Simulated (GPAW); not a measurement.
All by GPAW, PBE, RPA, without spin-orbit coupling, without spin polarisation; meshes and broadenings differ.

Task: Order these by electronic dielectric constant ε∞ (mean of the axes), highest first.
A. BN (F-43m), 5.9 Å³ an atom
B. GaN (F-43m), 11.4 Å³ an atom
C. Li2O (Fm-3m), 8.2 Å³ an atom
D. GaP (F-43m), 20.2 Å³ an atom

Result: D (9.72), B (5.74), A (4.53), C (2.68).

For reference: GaN, ε∞ = 5.74 along the first axis, strongest peak along the first axis at 6.72 eV; GaP, ε∞ = 9.72 along the first axis, strongest peak along the first axis at 4.47 eV; BN, ε∞ = 4.53 along the first axis, strongest peak along the first axis at 12.04 eV; Li2O, ε∞ = 2.68 along the first axis, strongest peak along the first axis at 7.40 eV.

Wall times in the study that this comes from, which may hold more runs than are used here (GPAW, PBE), on shared hosts:

| run | formula | atoms | k-mesh | cutoff | local-field cutoff | hardware | runs | wall time |
| --- | --- | --- | --- | --- | --- | --- | --- | --- |
| SCF | GaN | 2 | 9×9×9 | 550 eV | – | 1 thread of Arm Neoverse V1 | 9 | 6.1 to 7.3 s each |
| states at fixed density | GaN | 2 | 14×14×14 | 550 eV | – | 1 thread of Arm Neoverse V1 | 9 | 30 to 35 s each |
| dielectric function | GaN | 2 | 14×14×14 | 550 eV | 50 eV | 1 thread of Arm Neoverse V1 | 1 | 6 s |
| SCF | GaP | 2 | 7×7×7 | 500 eV | – | 1 thread of Intel Xeon Platinum 8375C at 2.90GHz (Ice Lake) | 6 | 3.3 to 6.6 s each |
| states at fixed density | GaP | 2 | 11×11×11 | 500 eV | – | 1 thread of Intel Xeon Platinum 8375C at 2.90GHz (Ice Lake) | 6 | 13 to 52 s each |
| dielectric function | GaP | 2 | 11×11×11 | 500 eV | 50 eV | 1 thread of Intel Xeon Platinum 8375C at 2.90GHz (Ice Lake) | 1 | 3.6 s |
| SCF | BN | 2 | 13×13×13 | 500 eV | – | 1 thread of Arm Neoverse N1 | 1 | 11 s |
| states at fixed density | BN | 2 | 22×22×22 | 500 eV | – | 1 thread of Arm Neoverse N1 | 1 | 63 s |
| dielectric function | BN | 2 | 22×22×22 | 500 eV | 60 eV | 1 thread of Arm Neoverse N1 | 1 | 11 s |
| SCF | Li2O | 3 | 8×8×8 | 500 eV | – | 1 thread of Arm Neoverse V2 | 1 | 4.2 s |
| states at fixed density | Li2O | 3 | 12×12×12 | 500 eV | – | 1 thread of Arm Neoverse V2 | 1 | 16 s |
| dielectric function | Li2O | 3 | 12×12×12 | 500 eV | 60 eV | 1 thread of Arm Neoverse V2 | 1 | 3.3 s |

Each time is that of one step. Some steps read the files of earlier runs, which need not all be listed here.
